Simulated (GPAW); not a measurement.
# K2Se (Fm-3m): changed settings of a GW run in GPAW

What do changed inputs do to GW on K2Se (Fm-3m)?

Calculated with GPAW 26.7.0; LDA and many-body steps on it, plane waves.

## (1) The starting structure

The structure is cubic, space group Fm-3m (No. 225). The conventional cell has a = 7.676 Å, b = 7.676 Å, c = 7.676 Å, α = 90.00°, β = 90.00°, γ = 90.00°. Nearest to K lie 4 Se at 3.32 Å. Se has 8 K at 3.32 Å nearest. Farther neighbours and most contacts between anions are not listed.

Coordinates:

```xyz
3
Lattice="0.0000 3.8380 3.8380 3.8380 0.0000 3.8380 3.8380 3.8380 0.0000" Properties=species:S:1:pos:R:3 pbc="T T T"
K     1.9190    1.9190    1.9190
K     5.7570    5.7570    5.7570
Se    0.0000    0.0000    0.0000
```

The cell and positions come from the Crystallography Open Database and are kept as given unless a step says otherwise.

## (2) Base

This step: GPAW 26.7.0; G0W0 on LDA, plane waves, PAW.

G0W0 replaces the xc potential by the self-energy, built once from these orbitals. Only a window of levels is corrected, while the sums run over the empty bands that the input names.

The input, run.py:

```python
import json
import numpy as np
from gpaw.mpi import world
from gpaw.response.g0w0 import G0W0

gw = G0W0('full.gpw',
    filename='gw',
    kpts=[0, 1],
    bands=(10, 14),
    ecut=39,
    nbands=62,
    integrate_gamma='WS',
    ppa=True)
gw.calculate()
res = {mode: {k: v for k, v in r.items() if k != 'sigma_eskwn'}
       for mode, r in gw.all_results.items()}

if world.rank == 0:
    with open('result.json', 'w') as f:
        json.dump(res, f, default=lambda x: x.tolist())
```

Started as:

```console
> mpirun -n 4 gpaw python run.py
```

Numbers of over 12 decimals in the logs are rounded to 6 here.

The program printed:

```text
Using integrator: PointIntegrator
FrequencyGridDescriptor(from 0.000+0.000j to 0.000+27.211j eV, 2 points)
Nonperiodic BCs:  [False False False]
Using integrator: PointIntegrator
FrequencyGridDescriptor(from 0.000+0.000j to 0.000+27.211j eV, 2 points)
Nonperiodic BCs:  [False False False]
  ___  _ _ _
 |   || | | |
 | | || | | |
 |__ ||_____|
 |___|

BZ k-points: Symmetries present (total): 48

  [... matrices ...]
8 k-points: 2 x 2 x 2 Monkhorst-Pack grid + [1/4,1/4,1/4]
3 k-points in the irreducible part of the Brillouin zone
       k-points in crystal coordinates                weights
   0:     0.00000000    0.00000000    0.00000000          1/8
   1:     0.50000000    0.50000000    0.00000000          3/8
   2:     0.50000000    0.50000000    0.50000000          4/8

Distributing spins, k-points and bands (1 x 2 x 4) over 4 processes
Number of blocks: 1

Quasi particle states:
k-points (IBZ indices): [0, 1]
Band range: (10, 14)
  [... matrices ...]
Computational parameters:
Plane wave cut-off: 39 eV
Number of bands: 62
Coulomb cutoff: None
Broadening: 0.1 eV

fxc modes: GW
Kernel: RPA
Using Godby-Needs plasmon-pole approximation:
  Fitting energy: i*E0, E0 = 1.000 Hartree
Summing all q:

Calculating screened Coulomb potential
No Coulomb truncation
FrequencyGridDescriptor(from 0.000+0.000j to 0.000+27.211j eV, 2 points)
Removing empty qpoint cache files...

Calculating chi0 body with:
    Ground state adapter containing:
    Number of spins: 1
    Number of kpoints: 8
    Number of irreducible kpoints: 3
    Number of completely occupied states: 12
    Number of partially occupied states: 12
    Occupied states memory: 3.604065 M / cpu

    Linear response parametrization:
    q_c: [0.0, 0.0, 0.0]
    Number of frequency points: 2
    Planewave cutoff: 39.0
    Number of bands: 62
    Number of planewaves: 59
    Broadening (eta): 1e-06
    comm.size: 4
    kncomm.size: 4
    blockcomm.size: 1

    Memory estimate of potentially large arrays:
        chi0_wGG: 0.106232 M / cpu
Integrating chi0 body.

Symmetries of q_c:
    Direct symmetries (Uq -> q): 48
    Indirect symmetries (TUq -> q): 0
In total 48 allowed symmetries.

  [... matrices ...]
3 groups of equivalent kpoints. 62.5% reduction.

Integral kind: response function
Integrating chi0 head and wings.

Symmetries of q_c:
    Direct symmetries (Uq -> q): 48
    Indirect symmetries (TUq -> q): 0
In total 48 allowed symmetries.

  [... matrices ...]
3 groups of equivalent kpoints. 62.5% reduction.

Integral kind: response function wings

Calculating chi0 body with:
    Ground state adapter containing:
    Number of spins: 1
    Number of kpoints: 8
    Number of irreducible kpoints: 3
    Number of completely occupied states: 12
    Number of partially occupied states: 12
    Occupied states memory: 3.604065 M / cpu

    Linear response parametrization:
[... the further q-points ...]

Results:
f:      Occupation numbers
eps:     KS-eigenvalues [eV]
vxc:     KS vxc [eV]
exx:     Exact exchange [eV]
sigma:   Self-energies [eV]
dsigma:  Self-energy derivatives
Z:       Renormalization factors
qp:      QP-energies [eV]

k-point 0 (0): (0.000, 0.000, 0.000)                GW
band       f     eps     vxc     exx   sigma  dsigma       Z      qp
                                                                   GW
  10   1.000   0.817 -13.041 -15.906   2.104  -0.248   0.801   0.208
  11   1.000   0.817 -13.041 -15.906   2.102  -0.248   0.801   0.207
  12   0.000   2.858  -7.664  -3.836  -2.909  -0.194   0.838   3.627
  13   0.000   6.110  -9.349  -4.141  -3.160  -0.205   0.830   7.809

k-point 1 (1): (0.500, 0.500, 0.000)                GW
band       f     eps     vxc     exx   sigma  dsigma       Z      qp
                                                                   GW
  10   1.000   0.954 -13.523 -16.431   2.133  -0.248   0.801   0.333
  11   1.000   0.954 -13.523 -16.431   2.130  -0.248   0.801   0.331
  12   0.000   4.141  -6.537  -2.766  -2.887  -0.190   0.840   4.883
  13   0.000   5.697  -8.973  -4.133  -3.182  -0.203   0.831   7.075
```

It took 4.8 s on 4 MPI ranks of Arm Neoverse V2, shared host; peak memory 1.1 GiB; 19 s of CPU time.

This step gave:

| Property | Result |
| --- | --- |
| G0W0 gap on the points computed | 3.294 eV |
| least direct G0W0 gap on the computed points | 3.419 eV |
| Z at the valence top | 0.8013 |
| Z at the conduction bottom | 0.8376 |
| starting gap on the mesh | 1.903 eV |
| k of the valence top | 0.5, 0.5, 0 |
| k of the conduction bottom | 0, 0, 0 |

The gap on the mesh goes from 1.90 eV to 3.29 eV, a correction of +1.39 eV.

## (3) Correction for sheets without truncation

run.py: that of step 2 with these lines changed.

```diff
@@ -9,6 +9,7 @@
     bands=(10, 14),
-    ecut=39,
-    nbands=62,
-    integrate_gamma='WS',
-    ppa=True)
+    ecut=52,
+    nbands=96,
+    integrate_gamma='sphere',
+    ppa=True,
+    q0_correction=True)
 gw.calculate()
```

Started as:

```console
> mpirun -n 4 gpaw python run.py
```

The program printed:

```text
Using integrator: PointIntegrator
FrequencyGridDescriptor(from 0.000+0.000j to 0.000+27.211j eV, 2 points)
Nonperiodic BCs:  [False False False]
Using integrator: PointIntegrator
FrequencyGridDescriptor(from 0.000+0.000j to 0.000+27.211j eV, 2 points)
Nonperiodic BCs:  [False False False]

--- the script ended with ---
AssertionError
```

Wall time 12 s (4 MPI ranks); peak memory 0.57 GiB.

The run stopped with an error after 12 s.

The fault put into this input: correction for sheets without truncation.

## (4) Side by side

Times are wall times on 4 MPI ranks of Arm Neoverse V2, shared host, good to a factor of about two.

```csv
run,mesh,bands,screening cutoff (eV),DFT gap (eV),gap on the mesh (eV),direct (eV),time
base,2×2×2,62,39,1.903,3.294,3.419,4.8 s
```

## (5) Outcome

```json
{"base": "3.294 eV", "known limits": "not at the basis limit; no spin-orbit coupling; coarse k mesh"}
```

In words: Bands and cutoff are finite, so the gap is not at the basis limit. The miss can reach some tenths of an eV and take either sign; the mesh is an error of its own. These stock PAW sets were not made for GW; the filled d or f shell of Se lies in the frozen core, which bears on start and correction. In the G0W0 run levels were corrected at 2 k points alone, so a gap called «on the mesh» is the least over those, and an edge elsewhere would be missed. The 2×2×2 mesh is coarse for this cell, which bears on the long-range parts of exchange and screening. Mesh or cutoff lie under what a gap needs, so these runs test behaviour and cost; their gaps are not to be quoted. The many-body steps are scalar-relativistic: spin-orbit coupling is not in them.

[Paths, hosts, dates, memory and timing lines, banners, echoed tables and standing remarks are left out of the program output.]

[Logs are printed without paths, hosts, clocks, repeated set-up lines and the standing remarks that a program may print on its own settings, such as how far it seeks lower states.]

[Runs of the session that timed out or met a known fault of the program may be left out.]

[Hosts, paths, dates, database ids (printed as entryN), source tags and the programs' standing remarks are cut or masked in the printed files.]
